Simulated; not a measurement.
# Monolayer T-PtSe2: surface electronic structure, part 2 of 4

Aim: the bands that angle-resolved photoemission would see on monolayer T-PtSe2, and the vacuum level. Spin–orbit coupling is left out of the bands unless a step names it.

What experiments report for this system:
- Work function, average local work function of 1T domains: 4.94 eV (STM I(z) spectroscopy; 1T domains in patterned 1H/1T monolayer on Pt(111); Local work function from STM I(z) spectra, averaged over 1T domains of a patterned 1H/1T film on Pt(111), not a free-standing monolayer.). “Intrinsically patterned two-dimensional materials for selective adsorption of molecules and nanoclusters”, 2020, arxiv:2004.02433.
- Band energy, valence band maximum of the first layer, energy below the Fermi level: 1.47 eV (scanning tunnelling spectroscopy; MBE-grown first layer on HOPG; 77 K; Relative to the Fermi level, which depends on substrate and doping; not an intrinsic band energy). “Precise Layer-Dependent Electronic Structure of MBE-Grown PtSe2”, 2021, arxiv:2105.03334.
- Band energy, conduction band minimum above the Fermi level, 1 ML: 0.24 eV (scanning tunnelling spectroscopy; MBE-grown monolayer islands on bilayer graphene; relative to Fermi level, set by substrate work function and charge transfer from graphene; average over islands). “Atomic-layer controlled THz Spintronic emission from Epitaxially grown Two dimensional PtSe2/ferromagnet heterostructures”, 2023, arxiv:2305.06895.

DFT, PBEsol, plane-wave PAW, default files, scalar-relativistic.

So far, gap on the k-mesh (eV): step 2 (relaxation) 1.68.

## (3) Layer-resolved bands, DOS and potential (continued)

A(k,E), middle over k along the path and E. Zero: valence-band maximum.

Ten even steps from '0' (0.01 eV⁻¹) to '9' (2.29 eV⁻¹), each cell a mean:
```
000000000000000000011111110000
000000000000000000000000000000
000000000000000000000000000000
000000000001210000000000000000
000000000122122111111122210000
222222111110001100002211123222
222112221000000011220000000122
000000000000000001000000000000
000000000000000000000000000000
000111124321112333100000000000
222111331111111112332100001222
542233100001110000133221234445
012321001110001110012344311100
234544321000000012233589976432
321100001357776422233432232223
664322245421112443221111124566
112333321000000012222233443211
112333332110001123333322211221
433345567787777776532111112234
111110111223332211122100001111
000000000000000000000111111000
000000000000000000000000000000
```
Columns: k along the path (Å⁻¹) from 0 to 2.66; rows upwards: E (eV) from -6.99 to 5.18.

Peaks of A(k,E) at the labelled points: for each region the eleven nearest the zero at most, each over 6 % of that point's highest, and the highest may be left out; weight and spread sum the levels within three half widths or 0.3 eV, so near peaks share levels. Peaks of the spectral function, the first 40 of 65 rows:

```csv
point,weight on,E (eV),A (1/eV),weight near the peak,rms spread of levels (eV)
K,total,-5.41,2.677,3,0.193
K,total,-5.03,4.559,3,0.193
K,total,-3.49,4.39,2,0
K,total,-2.61,2.625,2,0.179
K,total,-2.27,2.587,2,0.179
K,total,-0.99,4.319,2,0
K,total,1.85,4.27,2,0
K,top,-5.43,0.111,0.111,0.198
K,top,-5.03,0.161,0.111,0.198
K,top,-3.49,0.405,0.188,0
K,top,-2.25,0.217,0.102,0.086
K,top,-0.99,0.377,0.175,0
K,top,1.85,0.521,0.245,0
K,middle,-5.41,0.775,1.031,0.177
K,middle,-5.03,1.738,1.031,0.177
K,middle,-3.49,2.682,1.236,0
K,middle,-2.61,1.458,0.699,0.108
K,middle,-0.99,2.42,1.129,0
K,middle,1.85,1.578,0.738,0
Γ,total,-5.27,5.386,3,0.072
Γ,total,-2.93,4.311,2,0
Γ,total,-1.17,2.366,1,0
Γ,total,-0.57,2.597,1,0
Γ,total,-0.05,4.471,2,0
Γ,total,3.07,4.308,2,0
Γ,total,4.63,2.355,1,0
Γ,top,-5.15,0.312,0.157,0.053
Γ,top,-1.17,0.264,0.108,0
Γ,top,-0.57,0.522,0.229,0
Γ,top,-0.05,0.345,0.143,0
Γ,top,3.07,0.367,0.167,0
Γ,top,4.63,0.67,0.299,0
Γ,middle,-5.29,3.171,1.71,0.067
Γ,middle,-2.93,2.962,1.385,0
Γ,middle,-1.17,0.66,0.28,0
Γ,middle,-0.57,0.621,0.252,0
Γ,middle,-0.05,0.52,0.215,0
Γ,middle,3.07,1.371,0.641,0
Γ,middle,4.63,0.266,0.106,0
M,total,-6.27,2.17,1,0
```

The DOS has structure finer than the step of the table below, so its rows give means over 1 eV, whole bins alone (the curve runs from -16.0 to 7.43 eV). Peaks (eV: height): total -12.4: 7.12, -5.0: 6.82, -3.7: 6.28, -2.3: 7.45; Pt 5d -5.0: 3.83, -3.7: 3.31, -2.3: 5.22, 2.3: 1.29; Se 4p -5.0: 2.80, -3.7: 2.62, -0.2: 3.73, 2.3: 2.93; Se 4s -12.4: 6.39; Pt 6s -2.3: 0.364, 5.0: 0.483, 5.6: 0.500, 6.1: 0.662.

* holds the states left over by the projection beside any projected weight of its own. Table of DOS by E, zero at the valence-band maximum; means over each step; values in states/eV/cell:

```csv
E (eV),total,Pt 5d,Se 4p,Se 4s,Pt 6s,Pt 6p*
-15,2.0e-5,0,0,1.3e-5,6.7e-6,0
-14,0.498,0.00371,0.0206,0.338,0.134,5.8e-4
-13,1.67,0.101,0.0509,1.38,0.130,0.00379
-12,1.83,0.155,0.0137,1.65,0.00265,0.00327
-11,0,0,0,0,0,0
-10,0,0,0,0,0,0
-9,0,0,0,0,0,0
-8,0,0,0,0,0,0
-7,5.6e-4,1.4e-4,3.0e-4,1.1e-5,1.0e-4,5.6e-6
-6,1.01,0.256,0.540,0.0287,0.175,0.0113
-5,4.20,2.17,1.78,0.114,0.107,0.0384
-4,3.01,1.52,1.29,0.0985,0.0718,0.0358
-3,1.95,1.41,0.461,0.0388,0.0230,0.0195
-2,3.09,1.89,0.965,0.0813,0.121,0.0389
-1,2.80,0.894,1.81,0.0291,0.0132,0.0571
0,1.93,0.315,1.58,0.00417,5.3e-4,0.0332
1,0.164,0.0526,0.0981,0.00709,1.1e-4,0.00588
2,2.98,0.882,1.91,0.0862,0.00363,0.0990
3,0.856,0.234,0.597,0.00534,3.6e-4,0.0190
4,0.00273,3.0e-5,3.9e-4,2.7e-4,9.7e-4,0.00108
5,0.981,0.0136,0.178,0.0282,0.266,0.495
6,2.59,0.0169,0.302,0.0398,0.434,1.80
```

This run's widths, added to any smearing of the DOS itself: Gaussian 0.35 eV, Lorentzian 0.2 eV plus 0.08 an eV of depth. The intensity by binding energy, zero at the valence-band maximum; values in % of the maximum within 13 eV:

```csv
binding energy (eV),21.2 eV,60 eV,1486.7 eV,5414.7 eV,8047.8 eV
-1,3.25,2.34,2.93,2.77,2.77
0,45.5,21.9,35.5,30.7,30.2
1,63.2,44.3,55.2,51.3,50.8
2,75.4,70.2,73.6,72.8,72.9
3,68.0,67.2,67.5,67.1,66.8
4,74.2,65.8,71.2,69.8,69.8
5,91.6,80.7,87.5,85.5,85.5
6,27.1,21.4,25.6,25.2,25.8
7,5.86,5.00,5.94,6.01,6.23
8,2.50,2.39,3.01,3.23,3.47
9,1.45,1.68,2.42,2.83,3.20
10,0.965,1.67,2.89,3.71,4.39
11,0.692,2.77,5.72,7.85,9.59
12,-,9.43,21.2,29.9,37.0
13,-,9.57,22.7,32.2,40.1
14,-,3.59,9.15,13.2,16.6
15,-,1.38,3.25,4.61,5.74
```

Maxima picked by a test of local sharpness, so broad peaks and shoulders can be missing; peaks within 0.45 eV of a curve's cut are left out. Valence peaks, by row:

```csv
photon energy (eV),binding energy (eV),height (% of the maximum within 13 eV),main shell,its share (%)
21.2,4.943,92.6,Pt 5d,71.35
21.2,3.593,91.92,Pt 5d,75.16
21.2,2.293,100,Pt 5d,83.88
21.2,1.243,66.25,Pt 5d,54.36
21.2,0.2934,64.85,Se 4p,63.5
60,12.49,12.97,Se 4s,56.27
60,4.943,81.61,Pt 5d,93.1
60,3.593,84.41,Pt 5d,94.11
60,2.293,100,Pt 5d,96.43
60,1.293,47.57,Pt 5d,87.45
1487,12.49,29.59,Se 4s,80.93
1487,4.943,88.47,Pt 5d,77.83
1487,3.593,89.2,Pt 5d,80.71
1487,2.293,100,Pt 5d,87.39
1487,1.243,58.38,Pt 5d,64.29
5415,12.49,41.81,Se 4s,85.9
5415,4.943,86.49,Pt 5d,80.61
5415,3.593,87.74,Pt 5d,83.09
5415,2.293,100,Pt 5d,88.49
5415,1.293,54.68,Pt 5d,69.82
8048,12.49,51.76,Se 4s,88.27
8048,4.943,86.49,Pt 5d,79.73
8048,3.593,87.64,Pt 5d,82.26
8048,2.293,100,Pt 5d,87.52
8048,1.293,54.32,Pt 5d,69.5
```

From the valence-band maximum. Table of planar mean, electrostatic potential by z:

z (Å), planar mean, electrostatic potential (eV) and a bar from the least value:
```
      0.0        5.7 ##############################
      0.5        5.7 ##############################
      1.0        5.7 ##############################
      1.5        5.7 ##############################
      2.0        5.7 ##############################
      2.5        5.7 ##############################
      3.0        5.7 ##############################
      3.5        5.7 ##############################
      4.0        5.7 ##############################
      4.5        5.7 ##############################
      5.0        5.7 ##############################
      5.5        5.6 ##############################
      6.0        5.2 #############################
      6.5        3.2 ##########################
      7.0       -1.3 ##################
      7.5       -3.0 ###############
      8.0       -6.6 #########
      8.5      -11.5 
      9.0      -11.6 
      9.5       -6.9 ########
     10.0       -3.1 ###############
     10.5       -1.5 ##################
     11.0        3.0 #########################
     11.5        5.1 #############################
     12.0        5.6 ##############################
     12.5        5.7 ##############################
     13.0        5.7 ##############################
     13.5        5.7 ##############################
     14.0        5.7 ##############################
     14.5        5.7 ##############################
     15.0        5.7 ##############################
     15.5        5.7 ##############################
     16.0        5.7 ##############################
     16.5        5.7 ##############################
     17.0        5.7 ##############################
```

Shapes are the site's partial DOS without matrix elements, which overweights lines from ligand s bands. Table of intensity by emission energy less the core level's binding energy, zero at the valence-band maximum; read off at these points; values in % of the unpolarised maximum:

```csv
emission energy less the core level's binding energy (eV),Se K-beta valence,"Se K-beta valence, E along x","Se K-beta valence, E along y","Se K-beta valence, E along z",Se L3-N1,Pt L-beta5
-15.50,2.71,2.58,2.58,2.98,14.5,8.09
-15.00,3.08,2.89,2.89,3.45,20.8,8.92
-14.50,3.52,3.27,3.27,4.01,31.1,9.86
-14.00,4.01,3.71,3.71,4.61,46.4,10.9
-13.50,4.50,4.17,4.17,5.15,66.5,12.0
-13.00,4.91,4.60,4.60,5.53,88.7,13.1
-12.50,5.23,4.98,4.98,5.72,99.7,14.3
-12.00,5.50,5.36,5.36,5.79,82.1,15.4
-11.50,5.84,5.81,5.81,5.89,53.4,16.7
-11.00,6.34,6.44,6.44,6.14,33.3,18.1
-10.50,7.07,7.30,7.30,6.61,21.8,19.8
-10.00,8.08,8.45,8.45,7.34,15.2,22.0
-9.50,9.45,9.99,9.99,8.36,11.2,24.6
-9.00,11.3,12.1,12.1,9.75,8.62,28.0
-8.50,13.9,15.0,15.0,11.7,6.93,32.1
-8.00,17.5,19.1,19.1,14.3,5.81,37.3
-7.50,22.7,25.0,25.0,18.0,5.13,43.5
-7.00,30.3,33.7,33.7,23.5,4.88,50.9
-6.50,40.9,45.8,45.8,31.2,5.19,59.4
-6.00,54.3,60.5,60.5,41.8,6.18,68.5
-5.50,68.1,74.8,74.8,54.7,7.67,77.6
-5.00,78.8,84.4,84.4,67.5,9.27,85.9
-4.50,83.8,87.3,87.3,77.0,9.90,92.6
-4.00,84.6,85.9,85.9,82.0,9.58,97.4
-3.50,82.8,83.1,83.1,82.0,9.15,99.7
-3.00,80.6,80.8,80.8,80.2,7.42,99.6
-2.50,82.0,81.1,81.1,83.9,7.15,96.9
-2.00,87.9,83.8,83.8,96.2,7.12,91.8
-1.50,95.3,86.4,86.4,113,5.75,84.8
-1.00,99.8,86.9,86.9,126,4.20,76.5
-0.87,100.0,86.3,86.3,127,3.82,74.2
-0.77,99.6,85.7,85.7,128,3.55,72.5
-0.50,96.7,82.3,82.3,125,2.93,67.6
0.00,82.3,69.6,69.6,108,2.03,58.7
0.50,60.8,51.7,51.7,79.2,1.47,50.3
1.00,42.3,36.3,36.3,54.4,1.17,42.8
```

The broadened DOS, unweighted empty DOS by E, zero at the valence-band maximum; read off at these points:

```csv
E (eV),"broadened DOS, unweighted empty DOS (states/eV/cell)"
0.500,1.0e-4
0.750,0.00433
1.000,0.0716
1.250,0.500
1.500,1.61
1.750,2.55
2.000,2.81
2.250,3.13
2.332,3.16
2.500,2.80
2.750,1.67
3.000,0.668
3.250,0.163
3.500,0.0213
3.750,0.00111
4.000,0.00200
4.250,0.0329
4.500,0.229
4.750,0.699
5.000,1.10
5.250,1.29
5.500,1.70
5.750,2.13
6.000,2.61
6.250,2.94
6.332,2.97
6.500,2.86
6.750,2.57
```

The spectra weight each projected shell by its atomic cross section (Dirac–Hartree–Slater) and angular factor, for unpolarised light with the analyser at 45° from the beam. Broadening, on top of any smearing of the DOS itself: a Gaussian of 0.35 eV and a Lorentzian of 0.2 eV plus 0.08 times the binding energy (full widths), Fermi edge at 20 K. Each atom is damped by exp[−depth/(λ cos θ)], θ = 75° from the normal, λ from the universal curve. Curves are cut 10 eV under the photon energy, above any shell that the free atom's threshold puts out of reach, or at the lower edge of the window: 11.2 eV at 21.2 eV, 16 eV at 60 eV, 16 eV at 1486.7 eV, 16 eV at 5414.7 eV and 16 eV at 8047.8 eV. A star in tables and legends marks shells that hold the states left over by the projection (0.9 % of the filled ones), a stand-in for orbitals that the files don't project on. Dipole terms alone, which is rough above 3 keV; no background, satellites or final-state effects.

How the area divides among the shells (%):

```csv
shell,21.2 eV,60 eV,1486.7 eV,5414.7 eV,8047.8 eV
Se 4s,0.0,4.7,12.9,18.7,22.7
Se 4p,32.6,7.0,20.0,14.6,13.5
Pt 6s,0.1,0.1,0.6,1.4,2.0
Pt 5d,67.2,88.2,66.4,65.2,61.6
```

Cross sections used, in Mb an electron:

```csv
shell,21.2 eV,60 eV,1486.7 eV,5414.7 eV,8047.8 eV
Se 4s,-,0.091,0.0011,8.1e-5,3.3e-5
Se 4p,2.0,0.044,6.9e-4,2.4e-5,7.5e-6
Pt 6s,0.067,0.011,2.6e-4,2.9e-5,1.4e-5
Pt 5d,3.6,1.1,0.0022,1.1e-4,3.4e-5
```

Regions along c: top from 10.5 to 14.0 Å, middle from 8.2 to 9.4 Å.

States with weight above 0.08 nearest the zero at K of the zone, within the window kept, -6.3 to 5.1 eV (levels that the program groups as degenerate share a row):

```csv
E (eV),"weight, total","weight, top","weight, middle"
-5.43,1.00,0.04,0.26
-5.03,2.00,0.07,0.77
-3.50,2.00,0.19,1.24
-2.62,1.00,0.01,0.63
-2.26,1.00,0.10,0.07
-1.00,2.00,0.17,1.13
1.85,2.00,0.24,0.74
```

States with weight above 0.08 nearest the zero at Γ of the zone, within the window kept, -6.3 to 5.1 eV (levels that the program groups as degenerate share a row):

```csv
E (eV),"weight, total","weight, top","weight, middle"
-5.30,2.00,0.02,1.25
-5.15,1.00,0.14,0.46
-2.94,2.00,0.01,1.39
-1.18,1.00,0.11,0.28
-0.58,1.00,0.23,0.25
-0.05,2.00,0.14,0.21
3.07,2.00,0.17,0.64
4.62,1.00,0.30,0.11
```

States with weight above 0.08 nearest the zero at M of the zone, within the window kept, -6.3 to 5.1 eV (levels that the program groups as degenerate share a row):

```csv
E (eV),"weight, total","weight, top","weight, middle"
-4.00,1.00,0.08,0.49
-3.86,1.00,0.11,0.19
-2.40,1.00,0.00,0.86
-2.35,1.00,0.02,0.64
-2.00,1.00,0.06,0.59
-1.97,1.00,0.05,0.21
-1.39,1.00,0.20,0.22
2.46,1.00,0.12,0.45
2.82,1.00,0.09,0.28
4.75,1.00,0.18,0.26
```

The largest force component on a free atom is 0.054 eV/Å, a little over the usual target of 0.03 eV/Å.

Run time: 14 s on 4 threads of Intel Xeon at 2.50GHz (Skylake/Cascade Lake), shared host (SCF, states at listed k-points and DOS, PBEsol, PtSe2, 3 atoms, k-mesh 12×12×1, cutoff 420 eV).

[end of part 2 of 4]

[Logs are printed without paths, hosts, clocks, repeated set-up lines and the standing remarks that a program may print on its own settings, such as how far it seeks lower states.]

[Hosts, paths, dates, database ids (printed as entryN), source tags and the programs' standing remarks are cut or masked in the printed files.]

[Maps of the electrostatic potential energy from the program leave out the sawtooth potential of an applied field or a dipole correction, so their vacuum need not be flat; work functions include it.]
